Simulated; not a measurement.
# Charge state −1 of V_Na in Na2WO4 (Fd-3m)

Wanted: the geometry of V_Na at charge −1 in Na2WO4 (Fd-3m), and the states that it brings. We take a cell of 56 host atoms with 1 Na taken out.

Program: an electronic-structure code. Level of theory: plane-wave PAW DFT, PBEsol; relaxation and single points of a defect supercell at fixed charge in a uniform background. Results are calculated unless marked as measured.

**1. The starting structure**

The cell holds 55 atoms: 15 Na, 8 W and 32 O. Its edges and angles: a = 9.109 Å, b = 9.109 Å, c = 9.109 Å, α = 90.0°, β = 90.0°, γ = 90.0°. It derives from Na2WO4 (space group Fd-3m). Nearest the centre at fractional (0.875, 0.375, 0.625): O46 at 2.39 Å, O38 at 2.39 Å, O27 at 2.39 Å, O42 at 2.39 Å, O54 at 2.39 Å, O28 at 2.39 Å, Na3 at 3.22 Å, Na14 at 3.22 Å. The cell carries charge −1.

Screening for the image-charge correction: ε∞ = 2.87, ε0 = 6.09, from a response run on this crystal (DFPT, PBEsol) at that run's own cell.

The cell's shortest repeat is 9.1 Å.

**2. Relaxing the atoms, PBEsol**

Random displacements of about 0.05 Å break the site symmetry at the start, so that the relaxation can reach a distorted minimum if there is one. Forces are taken at one point at (¼, ¼, ¼). The cell holds 1 electron more than the neutral one, with a uniform background that keeps it neutral on the whole.

File qm1.relax/input.yaml:

```yaml
crystal:
  lattice:
    - [9.1091061, 0.0, 0.0]
    - [0.0, 9.1091061, 0.0]
    - [0.0, 0.0, 9.1091061]
  atoms:
    - { symbol: Na, position: [0.125, 0.375, 0.375] }
    - { symbol: Na, position: [0.125, 0.875, 0.875] }
    - { symbol: Na, position: [0.625, 0.375, 0.875] }
    - { symbol: Na, position: [0.625, 0.875, 0.375] }
    - { symbol: Na, position: [0.375, 0.125, 0.375] }
    - { symbol: Na, position: [0.375, 0.625, 0.875] }
    - { symbol: Na, position: [0.875, 0.125, 0.875] }
    - { symbol: Na, position: [0.875, 0.625, 0.375] }
    - { symbol: Na, position: [0.375, 0.375, 0.125] }
    - { symbol: Na, position: [0.375, 0.875, 0.625] }
    - { symbol: Na, position: [0.875, 0.375, 0.625] }
    - { symbol: Na, position: [0.875, 0.875, 0.125] }
    - { symbol: Na, position: [0.125, 0.125, 0.125] }
    - { symbol: Na, position: [0.125, 0.625, 0.625] }
    - { symbol: Na, position: [0.625, 0.125, 0.625] }
    - { symbol: Na, position: [0.625, 0.625, 0.125] }
    - { symbol: W, position: [0.25, 0.25, 0.75] }
    - { symbol: W, position: [0.25, 0.75, 0.25] }
    - { symbol: W, position: [0.75, 0.25, 0.25] }
    - { symbol: W, position: [0.75, 0.75, 0.75] }
    - { symbol: W, position: [0.0, 0.0, 0.5] }
    - { symbol: W, position: [0.0, 0.5, 0.0] }
    - { symbol: W, position: [0.5, 0.0, 0.0] }
    - { symbol: W, position: [0.5, 0.5, 0.5] }
    - { symbol: O, position: [0.36328797, 0.13671203, 0.63671203] }
    - { symbol: O, position: [0.36328797, 0.63671203, 0.13671203] }
    - { symbol: O, position: [0.86328797, 0.13671203, 0.13671203] }
    - { symbol: O, position: [0.86328797, 0.63671203, 0.63671203] }
    - { symbol: O, position: [0.13671203, 0.36328797, 0.63671203] }
    - { symbol: O, position: [0.13671203, 0.86328797, 0.13671203] }
    - { symbol: O, position: [0.63671203, 0.36328797, 0.13671203] }
    - { symbol: O, position: [0.63671203, 0.86328797, 0.63671203] }
    - { symbol: O, position: [0.13671203, 0.13671203, 0.86328797] }
    - { symbol: O, position: [0.13671203, 0.63671203, 0.36328797] }
    - { symbol: O, position: [0.63671203, 0.13671203, 0.36328797] }
    - { symbol: O, position: [0.63671203, 0.63671203, 0.86328797] }
    - { symbol: O, position: [0.36328797, 0.36328797, 0.86328797] }
    - { symbol: O, position: [0.36328797, 0.86328797, 0.36328797] }
    - { symbol: O, position: [0.86328797, 0.36328797, 0.36328797] }
    - { symbol: O, position: [0.86328797, 0.86328797, 0.86328797] }
    - { symbol: O, position: [0.38671203, 0.11328797, 0.11328797] }
    - { symbol: O, position: [0.38671203, 0.61328797, 0.61328797] }
    - { symbol: O, position: [0.88671203, 0.11328797, 0.61328797] }
    - { symbol: O, position: [0.88671203, 0.61328797, 0.11328797] }
    - { symbol: O, position: [0.11328797, 0.38671203, 0.11328797] }
    - { symbol: O, position: [0.11328797, 0.88671203, 0.61328797] }
    - { symbol: O, position: [0.61328797, 0.38671203, 0.61328797] }
    - { symbol: O, position: [0.61328797, 0.88671203, 0.11328797] }
    - { symbol: O, position: [0.11328797, 0.11328797, 0.38671203] }
    - { symbol: O, position: [0.11328797, 0.61328797, 0.88671203] }
    - { symbol: O, position: [0.61328797, 0.11328797, 0.88671203] }
    - { symbol: O, position: [0.61328797, 0.61328797, 0.38671203] }
    - { symbol: O, position: [0.38671203, 0.38671203, 0.38671203] }
    - { symbol: O, position: [0.38671203, 0.88671203, 0.88671203] }
    - { symbol: O, position: [0.88671203, 0.38671203, 0.88671203] }
    - { symbol: O, position: [0.88671203, 0.88671203, 0.38671203] }
  supercell: [1, 1, 1]
  defects: [{ vacancy: 10 }]
total_charge: -1
basis:
  ecutwfc: 420
  xc_grid: 2
hamiltonian:
  xc: pbesol
kpoints:
  mp_grid: { grid: [1, 1, 1], shift: [0.25, 0.25, 0.25] }
scf:
  occupations: { method: fixed }
  max_iter: 80
output:
  forces: true
  charged_corrections: { epsilon: 2.87, static_epsilon: 6.09 }
relax:
  f_tol: 0.02
  max_steps: 80
  random_displacement: { amplitude: 0.05, seed: 202 }
checkpoint:
  write: "../qm1.relax.run"
  compress: false
  write_wavefunctions: true
  write_every: 100000
```

Launch:

```
$ dft run input.yaml --threads 4 --pin off --max-ram 7536MiB --backend cpu --events-out ev --progress --plain --runs-dir out
```

Numbers of over 12 decimals in the logs are rounded to 6 here.

Output:

```text
[... repeated set-up lines and file paths are left out, and long positions are rounded to six places ...]
Engine: dft, aarch64-unknown-linux-gnu
Pseudopotentials: kind: paw
Pseudopotential: Na, paw, valence charge 9, recommended cutoff 420 eV (normal), Na.paw
Pseudopotential: W, paw, valence charge 14, recommended cutoff 420 eV (normal), W.paw
Pseudopotential: O, paw, valence charge 6, recommended cutoff 420 eV (normal), O.paw
Functional definition: PBEsol
  exchange = pbesol_x
  correlation = pbesol_c
Crystal: 55 atoms, lattice volume = 755.835 Å³
Basis set: ecut = 420 eV, 14771 PW (Γ), exchange–correlation on 128×128×128 points (8 copies of the dense FFT grid, shifted against one another)
Bands: 275, of which v1, the nominal top of the filled ones, is band 220 counted from 1 (219 counted from 0)
Symmetry: 1 space group operations
k-points: 1
Non-local potential: Na, projectors of the file, l = 0: 3, l = 1: 2, l = 2: 1
Non-local potential: W, projectors of the file, l = 0: 3, l = 1: 2, l = 2: 2, l = 3: 1
Non-local potential: O, projectors of the file, l = 0: 2, l = 1: 2, l = 2: 1
PAW form: soft (Blöchl's): semilocal exchange-correlation on the pseudo side does not see the compensation charge
PAW frozen core: Na, regenerated for the run's functional, and the local potential with it (the file was generated under x = pbe(κ = 0.804, μ = 0.219515), c = pbe(β = 0.066725))
PAW frozen core: W, regenerated for the run's functional, and the local potential with it (the file was generated under x = pbe(κ = 0.804, μ = 0.219515), c = pbe(β = 0.066725))
PAW frozen core: O, regenerated for the run's functional, and the local potential with it (the file was generated under x = pbe(κ = 0.804, μ = 0.219515), c = pbe(β = 0.066725))
PAW one-centre angular grid: Na, 110 points (default); XC on 64 Gauss nodes
PAW one-centre angular grid: W, 590 points (default); XC on 64 Gauss nodes
PAW one-centre angular grid: O, 110 points (default); XC on 64 Gauss nodes
Initial density: superposition of atomic densities (neutral atoms scaled as one to the charged cell's electrons: chi_scale 0, normalization atom), corrected by the library's trained network
Initial wavefunctions: pseudopotential atomic-orbital guess
Functional: x = pbesol(κ = 0.804, μ = 0.123457), c = pbesol(β = 0.046)
SCF iter   1: F=—  HF=-122166.958165 eV  |F-HF|=—  |Δ(HF+E_count)|=         —  Δρ=1.74e-2  dr2=2.03e0  ethr=1.77e-3  ⟨swp⟩=5.0  Hψ=798  notcnv=0  defer=52
preconditioner: auto → Resta (q_TF=auto, 2.493 Å⁻¹)  ε∞=3.5  [insulator: Δε(μ)=4.635 eV  Ē_g=15.971 eV  n_scr=202 (ndim 8)  ℏωp=25.1 eV  f_vac=0.063  ε∞_Penn≈3.5]
SCF iter   2: F=—  HF=-122166.538057 eV  |F-HF|=—  |Δ(HF+E_count)|=   4.20e-1  Δρ=6.57e-3  dr2=3.75e-1  ethr=4.61e-4  ⟨swp⟩=2.0  Hψ=423  notcnv=0  defer=47
SCF iter   3: F=—  HF=-122166.462553 eV  |F-HF|=—  |Δ(HF+E_count)|=   7.55e-2  Δρ=1.98e-3  dr2=3.43e-2  ethr=8.53e-5  ⟨swp⟩=2.0  Hψ=339  notcnv=0  defer=52
SCF iter   4: F=—  HF=-122166.454304 eV  |F-HF|=—  |Δ(HF+E_count)|=   8.25e-3  Δρ=8.00e-4  dr2=6.75e-3  ethr=7.79e-6  ⟨swp⟩=2.0  Hψ=409  notcnv=0  defer=53
SCF iter   5: F=—  HF=-122166.460511 eV  |F-HF|=—  |Δ(HF+E_count)|=   6.21e-3  Δρ=5.31e-4  dr2=2.46e-3  ethr=1.53e-6  ⟨swp⟩=2.0  Hψ=385  notcnv=0  defer=53
SCF iter   6: F=—  HF=-122166.460163 eV  |F-HF|=—  |Δ(HF+E_count)|=   3.48e-4  Δρ=1.19e-4  dr2=9.55e-5  ethr=5.59e-7  ⟨swp⟩=2.0  Hψ=336  notcnv=0  defer=53
SCF iter   7: F=—  HF=-122166.460204 eV  |F-HF|=—  |Δ(HF+E_count)|=   4.06e-5  Δρ=8.73e-5  dr2=5.55e-5  ethr=2.17e-8  ⟨swp⟩=2.0  Hψ=361  notcnv=0  defer=53
SCF iter   8: F=-122166.460205 eV  HF=-122166.460205 eV  |F-HF|=6.04e-8  |Δ(HF+E_count)|=   1.36e-6  Δρ=1.92e-5  dr2=2.57e-6  ethr=2.27e-9  ⟨swp⟩=2.0  Hψ=860  notcnv=0
SCF 1 converged in 8 iterations: F = -122166.460205 eV  dr2 = 2.57e-6
  greatest PAW one-centre occupation: 1.000 electrons in one spin orbital (limit 2), on the W atom at site 20 (counted from 0), in its partial waves of l = 0
relax step   1: F+E_penalty+E_count = -122166.46020528 eV  Δ(F+E_penalty+E_count) = +0.000e0 eV  max|allowed force component| = 5.533e0 eV/Å  Δτ_max = 0.0000 Å  (8 SCF iters, dr2 threshold 1.00e-5 eV, accepted)
[... the SCF cycles and remarks between the steps are left out from here to the last step ...]
relax step   2: F+E_penalty+E_count = -122167.99307041 eV  Δ(F+E_penalty+E_count) = -1.533e0 eV  max|allowed force component| = 7.124e-1 eV/Å  Δτ_max = 0.1794 Å  (7 SCF iters, dr2 threshold 1.00e-4 eV, accepted)
relax step   3: F+E_penalty+E_count = -122168.12455518 eV  Δ(F+E_penalty+E_count) = -1.315e-1 eV  max|allowed force component| = 3.589e-2 eV/Å  Δτ_max = 0.1014 Å  (6 SCF iters, dr2 threshold 3.17e-5 eV, accepted)
SCF iter   1: F=—  HF=-122168.121106 eV  |F-HF|=—  |Δ(HF+E_count)|=         —  Δρ=7.37e-4  dr2=2.90e-3  ethr=1.09e-5  ⟨swp⟩=5.0  Hψ=494  notcnv=0  defer=53
SCF iter   2: F=—  HF=-122168.120502 eV  |F-HF|=—  |Δ(HF+E_count)|=   6.04e-4  Δρ=4.19e-4  dr2=7.72e-4  ethr=6.59e-7  ⟨swp⟩=3.0  Hψ=453  notcnv=0  defer=53
SCF iter   3: F=—  HF=-122168.120330 eV  |F-HF|=—  |Δ(HF+E_count)|=   1.72e-4  Δρ=2.07e-4  dr2=3.06e-4  ethr=1.75e-7  ⟨swp⟩=2.0  Hψ=374  notcnv=0  defer=38
SCF iter   4: F=—  HF=-122168.120264 eV  |F-HF|=—  |Δ(HF+E_count)|=   6.57e-5  Δρ=2.88e-5  dr2=5.11e-6  ethr=6.95e-8  ⟨swp⟩=2.0  Hψ=392  notcnv=0  defer=38
SCF iter   5: F=—  HF=-122168.125164 eV  |F-HF|=—  |Δ(HF+E_count)|=   4.90e-3  Δρ=3.37e-5  dr2=7.44e-6  ethr=1.16e-9  ⟨swp⟩=2.0  Hψ=449  notcnv=0  defer=38
SCF iter   6: F=—  HF=-122168.125163 eV  |F-HF|=—  |Δ(HF+E_count)|=   3.48e-7  Δρ=1.11e-5  dr2=8.70e-7  ethr=1.16e-9  ⟨swp⟩=2.0  Hψ=356  notcnv=0  defer=38
SCF iter   7: F=—  HF=-122168.125164 eV  |F-HF|=—  |Δ(HF+E_count)|=   5.25e-7  Δρ=6.79e-6  dr2=3.84e-7  ethr=1.98e-10  ⟨swp⟩=2.0  Hψ=437  notcnv=0  defer=38
SCF iter   8: F=-122168.125164 eV  HF=-122168.125164 eV  |F-HF|=5.19e-8  |Δ(HF+E_count)|=   6.58e-9  Δρ=2.68e-6  dr2=6.08e-8  ethr=2.27e-11  ⟨swp⟩=2.0  Hψ=839  notcnv=0
SCF 4 converged in 8 iterations: F = -122168.125164 eV  dr2 = 6.08e-8
relax step   4: F+E_penalty+E_count = -122168.12516394 eV  Δ(F+E_penalty+E_count) = -6.088e-4 eV  max|allowed force component| = 5.916e-3 eV/Å  Δτ_max = 0.0099 Å  (8 SCF iters, accepted)
NSCF: frozen V_eff on 1 k-points
the band table was solved once a step of the walk had ended and its energy, with any forces and stress, was formed, with the checks that follow a solve (1086 applications of the Hamiltonian). They found nothing against the state; [...]
SCF converged after 8 iterations
Free energy (F): -122168.125164 eV
Harris-Foulkes:  -122168.125164 eV  (|F-HF|=5.19e-8)
Internal energy: -122168.125164 eV  (E = F + TS)
E sigma→0 (E₀):  -122168.125164 eV
Fermi energy:    4.159338 eV
--- Per-component energies (eV) ---
  E_band       = -5721.561520
  E_kinetic    = 10984.888244
  E_local      = -40158.625823  (includes V_loc(G=0)·N_el)
  E_nonlocal   = 3308.077642
  E_hartree    = 14252.950614
  E_xc         = -5019.146995
  E_vxc        = -5629.386272  (∫ρ·V_xc dr)
  E_paw        = -76159.190094  (= ΣΔE_a)
  E_vpaw       = -2732.495408  (= ΣTr[D̂ρ^β])
  E_aug_tail   = 0.078893  (compensation charges beyond the density's cutoff)
  E_ewald      = -29380.881601
  E_core_change = 3.723957  (= ΣΔE_core)
  E_smearing   = -0.000000  (= −TS)
  E_closure    = 0.000000  (closes the sum)
  E_deformation_potential = -13.931421  (in the stress; not in F)
  Σ components = -122168.125164   (vs F -122168.125164, Δ=0.00e0)
--- Forces (eV/Å), atoms counted from 1 ---
  atom   1  Na     0.00003672    -0.00025458    -0.00036180
  atom   2  Na     0.00129675     0.00032690     0.00032511
  atom   3  Na    -0.00054917    -0.00088215    -0.00049485
  [... 3 atoms left out ...]
  atom   7  Na    -0.00078224     0.00019121    -0.00080717
  atom   8  Na     0.00054985    -0.00042287     0.00042663
  [... 5 atoms left out ...]
  atom  14  Na     0.00035737     0.00081683     0.00136424
  [... 12 atoms left out ...]
  atom  27  O     -0.00300475    -0.00081142     0.00156133
  atom  28  O     -0.00049664    -0.00226063     0.00158644
  [... 9 atoms left out ...]
  atom  38  O     -0.00257225    -0.00198202    -0.00068054
  [... 3 atoms left out ...]
  atom  42  O      0.00148257     0.00034990    -0.00134346
  [... 3 atoms left out ...]
  atom  46  O      0.00089187     0.00253872    -0.00166627
  [... 7 atoms left out ...]
  atom  54  O      0.00302129     0.00312788    -0.00004859
  [... 1 atom left out ...]
  max |Σ_I F_I| component: 9.95e-5 eV/Å
--- Charged-cell corrections in eV (Makov–Payne, q = -1.000 e, ε = 6.090) ---
  F (periodic)     = -122168.125164  (uncorrected; the corrections below are reported, never added to it)
  E_corr1          = +0.368242  (monopole, q²α_M/2εL)
  F Makov-Payne    = -122167.756922  (F + E_corr1; no measured alignment; for a localised charge, not one spread in a band: unchecked)
  no potential alignment in this run, which stands beside a crystal: run the host's input off dft write-host-input, and read the two finished runs by dft place-levels (neither reads a slab, a wire or a sheet, whose cell leaves a vacuum)
--- Band table (eV) ---
  k-point 0: bands = ["-68.7779", "-68.7774", "-68.6465", "-68.6464", [... 267 left out ...] "14.0323", "14.2957", "14.3296", "14.4270"]
--- Relaxed structure (4 steps of the walk, 4 accepted, 0 SCFs on fresh bases) ---
  F+E_penalty+E_count = -122168.12516394 eV   max|allowed force component| = 5.916e-3 eV/Å
  atoms:
    - { symbol: Na, position: [0.114969, 0.369143, 0.384533] }
    - { symbol: Na, position: [0.123824, 0.874731, 0.872621] }
    - { symbol: Na, position: [0.635768, 0.380312, 0.863729] }
    [... 3 atoms left out ...]
    - { symbol: Na, position: [0.880966, 0.135102, 0.863786] }
    - { symbol: Na, position: [0.869739, 0.614311, 0.384477] }
    [... 5 atoms left out ...]
    - { symbol: Na, position: [0.635764, 0.135083, 0.618498] }
    [... 12 atoms left out ...]
    - { symbol: O, position: [0.861739, 0.650712, 0.637666] }
    - { symbol: O, position: [0.151360, 0.361138, 0.637717] }
    [... 9 atoms left out ...]
    - { symbol: O, position: [0.861750, 0.361071, 0.348131] }
    [... 3 atoms left out ...]
    - { symbol: O, position: [0.889016, 0.098766, 0.610568] }
    [... 3 atoms left out ...]
    - { symbol: O, position: [0.599352, 0.388312, 0.610524] }
    [... 7 atoms left out ...]
    - { symbol: O, position: [0.888949, 0.388321, 0.900161] }
    [... 1 atom left out ...]
```

It took 45 s on 4 threads of Arm Neoverse V1, shared host; peak memory 1.4 GiB; 2.8 min of CPU time.

Step by step:

```
step  energy less that of the first step (eV)  largest force component (eV/Å)
   1                                   0.0000                          5.5330
   2                                  -1.5329                          0.7124
   3                                  -1.6644                          0.0359
   4                                  -1.6650                          0.0059
```

The atoms that moved most (Å, from the sites as typed, ahead of the random displacement, the mean shift of all atoms taken out):

```
atom      dx      dy      dz  length
 Na3   0.095   0.051  -0.095   0.143
 Na1  -0.095  -0.051   0.095   0.143
Na14   0.095   0.094  -0.051   0.143
Na13  -0.095  -0.094   0.051   0.143
 Na8  -0.051  -0.095   0.094   0.143
 Na7   0.051   0.095  -0.094   0.143
 O54   0.017   0.017   0.131   0.133
 O46  -0.130   0.017  -0.017   0.132
```

The largest force component ends at 0.0059 eV/Å, within the tolerance of 0.02 eV/Å. The energy fell by 1.66 eV, counted from the randomly displaced start.

Neighbours of the ideal centre at the end:

```
atom  distance (Å)
 O54         2.513
 O27         2.517
 O46         2.517
 O42         2.523
 O28         2.523
 O38         2.528
 Na3         3.079
 Na7         3.084
Na14         3.087
Na13         3.088
 Na8         3.091
 Na1         3.095
```

(Continued in part 2 of 2.)

[Logs are printed without paths, hosts, clocks, repeated set-up lines and the standing remarks that a program may print on its own settings, such as how far it seeks lower states.]

[Hosts, paths, dates, database ids (printed as entryN), source tags and the programs' standing remarks are cut or masked in the printed files.]

[A defect's name tells the site on which it was built; relaxed atoms can leave that site.]

[For some hosts the program warned that the k-mesh of the response run may be too coarse for force constants and the static dielectric constant; such warnings are not shown here.]
